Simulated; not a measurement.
## YCo2: parallel and opposed starts

Does YCo2 prefer parallel or opposed moments?

Calculated with an electronic-structure code; LDA; plane-wave spin-polarised DFT, collinear, default PAW files, self-consistent single point.

In doubt: warnings of the run leave room for a lower electronic state (step 3), so energies may not be the lowest and differences between runs may mislead.

### Step 1. The starting structure

The structure is cubic, space group Fd-3m (No. 227). The conventional cell has a = 7.215 Å, b = 7.215 Å, c = 7.215 Å, α = 90.00°, β = 90.00°, γ = 90.00°. Nearest to Y lie 12 Co at 2.99 Å and 4 Y at 3.12 Å. Nearest to Co lie 6 Co at 2.55 Å and 6 Y at 2.99 Å. Farther neighbours are not listed.

Coordinates:

```cif
data_structure
_symmetry_space_group_name_H-M 'P 1'
_symmetry_Int_Tables_number 1
_cell_length_a 5.1018
_cell_length_b 5.1018
_cell_length_c 5.1018
_cell_angle_alpha 60.000
_cell_angle_beta 60.000
_cell_angle_gamma 60.000
_cell_volume 93.90
loop_
_atom_site_label
_atom_site_type_symbol
_atom_site_fract_x
_atom_site_fract_y
_atom_site_fract_z
_atom_site_occupancy
Y1 Y 0.00000 0.00000 0.00000 1
Y2 Y 0.25000 0.25000 0.25000 1
Co3 Co 0.62500 0.62500 0.62500 1
Co4 Co 0.12500 0.62500 0.62500 1
Co5 Co 0.62500 0.62500 0.12500 1
Co6 Co 0.62500 0.12500 0.62500 1
```

### Step 2. Order 1, typed as ferro ++++

The first start has every moment pointing the same way.

Input file input.yaml:

```yaml
crystal:
  lattice:
    - [0.0, 3.6075, 3.6075]
    - [3.6075, 0.0, 3.6075]
    - [3.6075, 3.6075, 0.0]
  atoms:
    - { symbol: "Y", position: [0.0, 0.0, 0.0] }
    - { symbol: "Y", position: [0.25, 0.25, 0.25] }
    - { symbol: Co, position: [0.625, 0.625, 0.625], spin: 2.0 }
    - { symbol: Co, position: [0.125, 0.625, 0.625], spin: 2.0 }
    - { symbol: Co, position: [0.625, 0.625, 0.125], spin: 2.0 }
    - { symbol: Co, position: [0.625, 0.125, 0.625], spin: 2.0 }
magnetization:
  spin_polarized: true
kpoints:
  mp_grid: { grid: [8, 8, 8] }
hamiltonian:
  xc: lda
scf:
  occupations: { method: fermi_dirac, width: 0.05 }
  lower_state_search: "off"
checkpoint:
  write: ground.run
  compress: false
  write_wavefunctions: false
  write_every: 100000
```

Run with:

```sh
> dft run input.yaml --threads 4 --pin off --max-ram 8192MiB --backend cpu --events-out ev --progress --plain --runs-dir out
```

Numbers of over 12 decimals in the logs are rounded to 6 here.

Log:

```text
Engine: dft, aarch64-unknown-linux-gnu
Pseudopotentials: kind: paw
Pseudopotential: Y, paw, valence charge 11, recommended cutoff 420 eV (normal), Y.paw
Pseudopotential: Co, paw, valence charge 17, recommended cutoff 420 eV (normal), Co.paw
Functional definition: SPW92
  exchange = slater_x
  correlation = pw_c
Crystal: 6 atoms, lattice volume = 93.896 Å³
Basis set: ecut = 420 eV, 1837 PW (Γ)
Bands: 59, of which v1, the nominal top of the filled ones, is band 45 counted from 1 (44 counted from 0)
Symmetry: 48 space group operations
Space group: Fd-3m (ITA 227), of the structure as read, at distance tolerance 4.5e-5 Å
Magnetic group: BNS 227.128 (UNI 1630), of the structure as read, at distance tolerance 4.5e-5 Å
k-points: 29 of 512
Non-local potential: Y, projectors of the file, l = 0: 3, l = 1: 2, l = 2: 2, l = 3: 1
Non-local potential: Co, projectors of the file, l = 0: 3, l = 1: 2, l = 2: 3, l = 3: 1
PAW form: soft (Blöchl's): semilocal exchange-correlation on the pseudo side does not see the compensation charge
PAW frozen core: Y, regenerated for the run's functional, and the local potential with it (the file was generated under x = pbe(κ = 0.804, μ = 0.219515), c = pbe(β = 0.066725))
PAW frozen core: Co, regenerated for the run's functional, and the local potential with it (the file was generated under x = pbe(κ = 0.804, μ = 0.219515), c = pbe(β = 0.066725))
PAW one-centre angular grid: Y, 590 points (default); XC on 64 Gauss nodes
PAW one-centre angular grid: Co, 590 points (default); XC on 64 Gauss nodes
Initial density: superposition of atomic densities (chi_scale 0.1, normalization cell, long waves kept (reshape's long-wave potential 0.00 eV rms))
Starting moments: Σ|m| = 8 μB on 4 of 6 sites
Initial wavefunctions: pseudopotential atomic-orbital guess
Functional: x = slater, c = lda
SCF iter   1: F=—  HF=-27744.230564 eV  |F-HF|=—  |Δ(HF+E_count)|=         —  Δρ=1.03e-1 (↑1.03e-1 ↓6.87e-2)  dr2=1.63e1  dr2_m=5.80e-1  M=5.640 μB ∫|m|=6.788 μB  β_m=0.30  ethr=3.10e-3  ⟨swp⟩=5.7  Hψ=10414  notcnv=0  defer=12
preconditioner: auto → Kerker (q_TF=auto, 2.709 Å⁻¹)  [metal: Δε(μ)=0.008 eV  Ē_g=9.459 eV  σ=0.050 eV  W_gap=0.04  n_scr=26 (ndim 8)  ℏωp=28.2 eV  f_vac=0.000  D(μ)=9.88/eV (n_scr^D=136)]
spin=Collinear: Kerker preconditioning applied to the charge; magnetization (m = ρ↑ − ρ↓) channel mixes plain (no charge-response kernel on spin).
SCF iter   2: F=—  HF=-27743.570485 eV  |F-HF|=—  |Δ(HF+E_count)|=   6.60e-1  Δρ=9.64e-2 (↑2.09e-2 ↓9.64e-2)  dr2=7.66e0  dr2_m=2.34e0  M=3.951 μB ∫|m|=5.288 μB  β_m=0.30  ethr=3.10e-3  ⟨swp⟩=2.2  Hψ=6957  notcnv=0  defer=202
SCF iter   3: F=—  HF=-27743.101893 eV  |F-HF|=—  |Δ(HF+E_count)|=   4.69e-1  Δρ=3.21e-2 (↑3.15e-2 ↓3.21e-2)  dr2=5.60e-1  dr2_m=8.03e-1  M=4.131 μB ∫|m|=5.622 μB  β_m=0.30  ethr=3.10e-3  ⟨swp⟩=2.0  Hψ=5375  notcnv=0  defer=262
SCF iter   4: F=—  HF=-27743.300293 eV  |F-HF|=—  |Δ(HF+E_count)|=   1.98e-1  Δρ=2.66e-2 (↑2.66e-2 ↓1.87e-2)  dr2=4.24e-1  dr2_m=2.94e-1  M=4.174 μB ∫|m|=5.840 μB  β_m=1.00  ethr=6.22e-4  ⟨swp⟩=3.0  Hψ=6721  notcnv=0  defer=262
SCF iter   5: F=—  HF=-27743.189780 eV  |F-HF|=—  |Δ(HF+E_count)|=   1.11e-1  Δρ=1.65e-2 (↑4.56e-3 ↓1.65e-2)  dr2=3.94e-1  dr2_m=4.87e-2  M=3.849 μB ∫|m|=5.570 μB  β_m=0.30  ethr=4.71e-4  ⟨swp⟩=2.7  Hψ=5736  notcnv=0  defer=258
SCF iter   6: F=—  HF=-27743.150960 eV  |F-HF|=—  |Δ(HF+E_count)|=   3.88e-2  Δρ=6.02e-3 (↑6.02e-3 ↓3.37e-3)  dr2=9.83e-3  dr2_m=1.77e-2  M=3.880 μB ∫|m|=5.632 μB  β_m=1.00  ethr=4.37e-4  ⟨swp⟩=2.1  Hψ=4507  notcnv=0  defer=252
SCF iter   7: F=—  HF=-27743.153126 eV  |F-HF|=—  |Δ(HF+E_count)|=   2.17e-3  Δρ=2.35e-3 (↑2.35e-3 ↓1.95e-3)  dr2=3.79e-4  dr2_m=3.75e-3  M=3.824 μB ∫|m|=5.541 μB  β_m=0.30  ethr=1.09e-5  ⟨swp⟩=2.0  Hψ=4985  notcnv=0  defer=250
SCF iter   8: F=—  HF=-27743.158186 eV  |F-HF|=—  |Δ(HF+E_count)|=   5.06e-3  Δρ=4.25e-3 (↑4.25e-3 ↓8.53e-4)  dr2=1.55e-2  dr2_m=4.11e-3  M=3.815 μB ∫|m|=5.511 μB  β_m=0.30  ethr=4.21e-7  ⟨swp⟩=2.1  Hψ=6231  notcnv=0  defer=250
Mixer restart at iter 8: flushing history
spin-set hold released at iteration 8 (site moments contracting): the magnetisation degrees of freedom join the quasi-Newton model from the next iteration; the mixer history was flushed
SCF iter   9: F=—  HF=-27743.159366 eV  |F-HF|=—  |Δ(HF+E_count)|=   1.18e-3  Δρ=4.43e-3 (↑2.26e-3 ↓4.43e-3)  dr2=2.56e-3  dr2_m=9.55e-3  M=3.772 μB ∫|m|=5.424 μB  β_m=0.65  ethr=4.21e-7  ⟨swp⟩=2.0  Hψ=6124  notcnv=0  defer=250
SCF iter  10: F=—  HF=-27743.163926 eV  |F-HF|=—  |Δ(HF+E_count)|=   4.56e-3  Δρ=5.49e-3 (↑5.49e-3 ↓6.92e-4)  dr2=1.70e-2  dr2_m=7.98e-3  M=3.746 μB ∫|m|=5.348 μB  β_m=0.51  ethr=4.21e-7  ⟨swp⟩=2.4  Hψ=6533  notcnv=0  defer=250
SCF iter  11: F=—  HF=-27743.168272 eV  |F-HF|=—  |Δ(HF+E_count)|=   4.35e-3  Δρ=5.54e-3 (↑3.54e-4 ↓5.54e-3)  dr2=2.22e-2  dr2_m=6.81e-3  M=3.649 μB ∫|m|=5.138 μB  β_m=0.81  ethr=4.21e-7  ⟨swp⟩=2.5  Hψ=6478  notcnv=0  defer=249
SCF iter  12: F=—  HF=-27743.167950 eV  |F-HF|=—  |Δ(HF+E_count)|=   3.23e-4  Δρ=2.16e-3 (↑4.06e-4 ↓2.16e-3)  dr2=2.29e-3  dr2_m=1.21e-3  M=3.621 μB ∫|m|=5.056 μB  β_m=0.66  ethr=4.21e-7  ⟨swp⟩=2.3  Hψ=5854  notcnv=0  defer=249
SCF iter  13: F=—  HF=-27743.167896 eV  |F-HF|=—  |Δ(HF+E_count)|=   5.37e-5  Δρ=4.91e-4 (↑4.91e-4 ↓1.43e-4)  dr2=1.15e-4  dr2_m=7.16e-5  M=3.604 μB ∫|m|=5.010 μB  β_m=0.83  ethr=4.21e-7  ⟨swp⟩=2.0  Hψ=5006  notcnv=0  defer=249
SCF iter  14: F=—  HF=-27743.167917 eV  |F-HF|=—  |Δ(HF+E_count)|=   2.11e-5  Δρ=2.87e-4 (↑2.87e-4 ↓2.24e-4)  dr2=1.82e-4  dr2_m=1.09e-6  M=3.595 μB ∫|m|=4.990 μB  β_m=0.91  ethr=1.27e-7  ⟨swp⟩=1.9  Hψ=3828  notcnv=0  defer=249
SCF iter  15: F=—  HF=-27743.167906 eV  |F-HF|=—  |Δ(HF+E_count)|=   1.09e-5  Δρ=3.33e-5 (↑9.07e-6 ↓3.33e-5)  dr2=1.55e-6  dr2_m=1.39e-7  M=3.591 μB ∫|m|=4.982 μB  β_m=0.96  ethr=1.27e-7  ⟨swp⟩=1.5  Hψ=3611  notcnv=0  defer=249
SCF iter  16: F=—  HF=-27743.167905 eV  |F-HF|=—  |Δ(HF+E_count)|=   1.50e-6  Δρ=1.85e-5 (↑9.23e-6 ↓1.85e-5)  dr2=5.76e-7  dr2_m=2.05e-8  M=3.591 μB ∫|m|=4.982 μB  β_m=0.84  ethr=1.72e-9  ⟨swp⟩=1.4  Hψ=3267  notcnv=0  defer=249
SCF iter  17: F=-27743.167905 eV  HF=-27743.167905 eV  |F-HF|=3.02e-10  |Δ(HF+E_count)|=   4.52e-8  Δρ=6.54e-7 (↑4.19e-7 ↓6.54e-7)  dr2=5.80e-10  dr2_m=7.32e-11  M=3.591 μB ∫|m|=4.982 μB  ethr=1.11e-10  ⟨swp⟩=1.0  Hψ=6876  notcnv=0
SCF 1 converged in 17 iterations: F = -27743.167905 eV  dr2 = 5.80e-10
  greatest PAW one-centre occupation: 1.002 electrons in one spin orbital (limit 2), on the Co atom at site 3 (counted from 0), in its partial waves of l = 1
SCF converged after 17 iterations
Magnetization: 3.5912 μB (46.7956 up, 43.2044 down)
Absolute magnetization: 4.9817 μB (∫|ρ↑−ρ↓|, with the PAW one-centre terms)
Spin contamination: 0.2007 ħ² per cell (⟨S²⟩ above its minimum at these occupations)
Per-site moments (μB) at R_I (Å): [(-0.147886, 1.233862), (-0.147886, 1.233862), (1.069074, 1.052241), (1.069074, 1.052241), (1.069074, 1.052241), (1.069074, 1.052241)]
Free energy (F): -27743.167905 eV
Harris-Foulkes:  -27743.167905 eV  (|F-HF|=3.02e-10)
Internal energy: -27743.102495 eV  (E = F + TS)
E sigma→0 (E₀):  -27743.135200 eV
Entropy (-TS):   -0.065409 eV (-10.902 meV/atom)
Fermi energy:    14.836889 eV
--- Per-component energies (eV) ---
  E_band       = -1306.595174
  E_kinetic    = 2434.183656
  E_local      = -15192.917600  (includes V_loc(G=0)·N_el)
  E_nonlocal   = 1944.701455
  E_hartree    = 6398.673352
  E_xc         = -974.932141
  E_vxc        = -1216.897536  (∫ρ·V_xc dr)
  E_paw        = -11259.693339  (= ΣΔE_a)
  E_vpaw       = -2073.011483  (= ΣTr[D̂ρ^β])
  E_aug_tail   = 0.000086  (compensation charges beyond the density's cutoff)
  E_ewald      = -11095.450138
  E_core_change = 2.332174  (= ΣΔE_core)
  E_smearing   = -0.065409  (= −TS)
  E_closure    = 0.000000  (closes the sum)
  Σ components = -27743.167905   (vs F -27743.167905, Δ=0.00e0)
```

Run time: 9.1 s. Hardware: 4 threads of Arm Neoverse V1, shared host; peak memory 0.58 GiB.

Site moment by atom:

| atom | site moment (μB) |
| --- | --- |
| Y1 | -0.15 |
| Y2 | -0.15 |
| Co3 | 1.07 |
| Co4 | 1.07 |
| Co5 | 1.07 |
| Co6 | 1.07 |

The run ends ferromagnetic, with moments up to 1.07 μB.

### Step 3. Run 2 (antiferro ++−−)

Opposed moments come next; the k mesh has the same density, so that energies compare.

input.yaml, as its differences from that of step 2:

```diff
@@ -10,4 +10,4 @@
     - { symbol: Co, position: [0.125, 0.625, 0.625], spin: 2.0 }
-    - { symbol: Co, position: [0.625, 0.625, 0.125], spin: 2.0 }
-    - { symbol: Co, position: [0.625, 0.125, 0.625], spin: 2.0 }
+    - { symbol: Co, position: [0.625, 0.625, 0.125], spin: -2.0 }
+    - { symbol: Co, position: [0.625, 0.125, 0.625], spin: -2.0 }
 magnetization:
```

Log:

```text
[...]
Crystal: 6 atoms, lattice volume = 93.896 Å³
Basis set: ecut = 420 eV, 1837 PW (Γ)
Bands: 59, of which v1, the nominal top of the filled ones, is band 45 counted from 1 (44 counted from 0)
Symmetry: 8 space group operations
[...]
k-points: 95 of 512
[...]
Starting moments: Σ|m| = 8 μB on 4 of 6 sites
Starting magnetic order: altermagnet, d-wave, planar spin-momentum locking; spin-degenerate planes through Γ normal to [1 -1 1], [1 1 -1] of the run's lattice
[...]
SCF iter   1: F=—  HF=-27743.774168 eV  |F-HF|=—  |Δ(HF+E_count)|=         —  Δρ=9.38e-2 (↑9.38e-2 ↓9.38e-2)  dr2=1.55e1  dr2_m=1.78e0  M=-0.000 μB ∫|m|=5.668 μB  β_m=0.30  ethr=3.10e-3  ⟨swp⟩=5.2  Hψ=33655  notcnv=0  defer=126
[...]
SCF iter  32: F=-27743.088350 eV  HF=-27743.088350 eV  |F-HF|=2.26e-10  |Δ(HF+E_count)|=    0.00e0  Δρ=4.09e-7 (↑4.09e-7 ↓3.23e-7)  dr2=2.21e-10  dr2_m=4.87e-11  M=-0.000 μB ∫|m|=0.000 μB  ethr=1.16e-12  ⟨swp⟩=1.0  Hψ=22212  notcnv=0
WARN: the starting moments were not kept: the SCF closed with an absolute magnetisation of 5.9e-5 μB, where they sum to 8 μB in size (4 sites). That is at most 0.1 of that sum. Measured as dr2_m measures the in/out step, that magnetisation stands 2.0e-9 eV from none, at or under the dr2_threshold of 1.0e-7 eV: it is no larger than a step whose dr2_m would equal this threshold. The system may hold no moment; this SCF  [...]
The SCF converged. Along the directions that its mixing steps explored, a Ritz value of the dielectric operator 1 − χ₀K read negative at each of the last 4 readings (its real part and the size of its imaginary part sum to between -0.050 and -0.049).
SCF 1 converged in 32 iterations: F = -27743.088350 eV  dr2 = 2.21e-10
[...]
No search for a lower state was made along the close's negative reading: the deck asks for none (scf.lower_state_search: off) (following: asked_to_warn; scf.lower_state_search in the input reference).
SCF converged after 32 iterations
Magnetization: -0.0000 μB (45.0000 up, 45.0000 down)
Absolute magnetization: 0.0001 μB (∫|ρ↑−ρ↓|, with the PAW one-centre terms)
[...]
Per-site moments (μB) at R_I (Å): [(6.55013732579116e-7, 1.233862), (6.55013732517066e-7, 1.233862), (-1.719929574169035e-5, 1.052241), (-1.7199295741925126e-5, 1.052241), (9.801830204262782e-6, 1.052241), (9.801830204386204e-6, 1.052241)]
Free energy (F): -27743.088350 eV
[...]
Internal energy: -27743.023849 eV  (E = F + TS)
E sigma→0 (E₀):  -27743.056099 eV
Entropy (-TS):   -0.064501 eV (-10.750 meV/atom)
Fermi energy:    14.724726 eV
[...]
```

It took 51 s on 4 threads; peak memory 0.93 GiB; 3.3 min of CPU time.

The site moment vanishes on all atoms.

The run ends non-magnetic by the rule used here (no moment over 0.15 μB; the largest is 0.000), 13.3 meV an atom above the first run in free energy.

### Step 4. Run 3 (antiferro q=(0,0,1/2) +−+−+−−+)

Wavevectors q are in fractions of the reciprocal vectors of the first cell as typed.

The cell is doubled to 12 atoms to hold this order.

input.yaml, the sections that differ from step 3:

```yaml
crystal:
  lattice:
    - [0.0, 3.6075, 3.6075]
    - [3.6075, 0.0, 3.6075]
    - [7.215, 7.215, 0.0]
  atoms:
    - { symbol: "Y", position: [0.0, 0.0, 0.0] }
    - { symbol: "Y", position: [0.0, 0.0, 0.5] }
    - { symbol: "Y", position: [0.25, 0.25, 0.125] }
    - { symbol: "Y", position: [0.25, 0.25, 0.625] }
    - { symbol: Co, position: [0.625, 0.625, 0.3125], spin: 2.0 }
    - { symbol: Co, position: [0.625, 0.625, 0.8125], spin: -2.0 }
    - { symbol: Co, position: [0.125, 0.625, 0.3125], spin: 2.0 }
    - { symbol: Co, position: [0.125, 0.625, 0.8125], spin: -2.0 }
    - { symbol: Co, position: [0.625, 0.625, 0.0625], spin: 2.0 }
    - { symbol: Co, position: [0.625, 0.625, 0.5625], spin: -2.0 }
    - { symbol: Co, position: [0.625, 0.125, 0.3125], spin: -2.0 }
    - { symbol: Co, position: [0.625, 0.125, 0.8125], spin: 2.0 }
kpoints:
  mp_grid: { grid: [8, 8, 4] }
# magnetization, hamiltonian, scf, checkpoint: as in step 3
```

Log:

```text
[...]
Crystal: 12 atoms, lattice volume = 187.793 Å³
Basis set: ecut = 420 eV, 3687 PW (Γ)
Bands: 118, of which v1, the nominal top of the filled ones, is band 90 counted from 1 (89 counted from 0)
Symmetry: 2 space group operations
[...]
k-points: 78 of 256 (time reversal used)
[...]
Starting moments: Σ|m| = 16 μB on 8 of 12 sites
[...]
Free energy (F): -55486.234224 eV
[...]
Internal energy: -55486.109494 eV  (E = F + TS)
E sigma→0 (E₀):  -55486.171859 eV
Entropy (-TS):   -0.124730 eV (-10.394 meV/atom)
Fermi energy:    14.795623 eV
[...]
[key lines of the parts left out:]
SCF converged after 38 iterations
Magnetization: 0.0000 μB (90.0000 up, 90.0000 down)
```

Wall time 2.6 min (4 threads); peak memory 2 GiB; 10 min of CPU time.

Site moment by atom:

| atom | site moment (μB) |
| --- | --- |
| Y1 | 0.030 |
| Y2 | -0.030 |
| Y3 | -0.030 |
| Y4 | 0.030 |
| Co5 | 0.826 |
| Co6 | -0.826 |
| Co7 | 0.826 |
| Co8 | -0.826 |
| Co9 | 0.000 |
| Co10 | 0.000 |
| Co11 | 0.826 |
| Co12 | -0.826 |

The run ends antiferromagnetic, with moments up to 0.826 μB; some typed moments turned over, 8.47 meV an atom above the first run in free energy.

### Step 5. Start 4: antiferro q=(0,1/2,1/2) +−−++−−+

The density is converged from the given moments; the state reached depends on that start.

This order needs a doubled cell of 12 atoms.

This run holds the same structure in another cell (b 5.102 → 10.204 Å, c 10.204 → 8.837 Å, α 60.0 → 30.0°, β 60.0 → 54.7°).

input.yaml, the sections that differ from step 4:

```yaml
crystal:
  lattice:
    - [0.0, 3.6075, 3.6075]
    - [7.215, 0.0, 7.215]
    - [7.215, 3.6075, 3.6075]
  atoms:
    - { symbol: "Y", position: [0.0, 0.0, 0.0] }
    - { symbol: "Y", position: [0.0, 0.5, 0.0] }
    - { symbol: "Y", position: [0.25, 0.0, 0.25] }
    - { symbol: "Y", position: [0.25, 0.5, 0.25] }
    - { symbol: Co, position: [0.625, 0.0, 0.625], spin: 2.0 }
    - { symbol: Co, position: [0.625, 0.5, 0.625], spin: -2.0 }
    - { symbol: Co, position: [0.125, 0.0, 0.625], spin: -2.0 }
    - { symbol: Co, position: [0.125, 0.5, 0.625], spin: 2.0 }
    - { symbol: Co, position: [0.625, 0.25, 0.125], spin: 2.0 }
    - { symbol: Co, position: [0.625, 0.75, 0.125], spin: -2.0 }
    - { symbol: Co, position: [0.625, 0.75, 0.625], spin: -2.0 }
    - { symbol: Co, position: [0.625, 0.25, 0.625], spin: 2.0 }
kpoints:
  mp_grid: { grid: [8, 4, 8] }
# magnetization, hamiltonian, scf, checkpoint: as in step 4
```

Log:

```text
[...]
Free energy (F): -55486.176699 eV
[...]
Internal energy: -55486.047698 eV  (E = F + TS)
E sigma→0 (E₀):  -55486.112199 eV
Entropy (-TS):   -0.129001 eV (-10.750 meV/atom)
Fermi energy:    14.724713 eV
[...]
[key lines of the parts left out:]
SCF converged after 22 iterations
Magnetization: 0.0000 μB (90.0000 up, 90.0000 down)
```

Wall time 60 s (4 threads); peak memory 1.3 GiB; 3.9 min of CPU time.

The run ends non-magnetic by the rule used here (no moment over 0.15 μB; the largest is 0.000), 13.3 meV an atom above the first run in free energy.

### Step 6. The states side by side

Lowest of the starts tried; no proof of the ground state; «order kept» is no where a typed moment turned over or fell under 0.15 μB. Ranking, by row:

| typed order | final state | order kept | energy over the lowest (meV an atom) | energy (meV a magnetic atom) | largest moment (μB) | net moment (μB a cell) | atoms |
| --- | --- | --- | --- | --- | --- | --- | --- |
| ferro ++++ | ferromagnetic | yes | 0 | 0 | 1.069 | 3.591 | 6 |
| antiferro q=(0,0,1/2) +-+-+--+ | antiferromagnetic | no | 8.465 | 12.7 | 0.826 | 0 | 12 |
| antiferro ++-- | non-magnetic | no | 13.26 | 19.89 | 0 | 0 | 6 |
| antiferro q=(0,1/2,1/2) +--++--+ | non-magnetic | no | 13.26 | 19.89 | 0 | 0 | 12 |

### Step 7. What came out

```yaml
lowest_state_found: ferromagnetic (typed ferro ++++)
largest_site_moment_in_that_state: 1.07 μB
net_moment_a_cell_in_that_state: 3.59 μB
next_state: antiferromagnetic, 12.7 meV a magnetic atom higher
```

**Reading.** Of the runs that finished, the ferromagnetic state from the start «ferro ++++» lies lowest, with moments up to 1.07 μB, 13 meV a magnetic atom below the next, an antiferromagnetic state. 3 of 4 starts lost or turned typed moments, so their energies belong to the state reached, not the one typed.

Caveats: Only free energies at a smearing of 0.05 eV are compared; with states at the Fermi level the differences shift at zero width. Only 3 distinct end states were reached, which is no proof of the ground state: further patterns and wavevectors are not in the ranking. The cell is a database entry; whether it is the phase that this substance takes at low temperature was not checked, so the results belong to this structure alone. The program's own search for lower states was off in the run that this rests on.

[Logs and program files are shortened in this print: banners, set-up blocks, solver, clock and traceback lines can be left out without a mark of their own.]

[Logs are printed without paths, hosts, clocks, repeated set-up lines and the standing remarks that a program may print on its own settings, such as how far it seeks lower states.]

[Hosts, paths, dates, database ids (printed as entryN), source tags and the programs' standing remarks are cut or masked in the printed files.]

[Where a cell is said to come from a database of computed structures, the database is the Materials Project.]
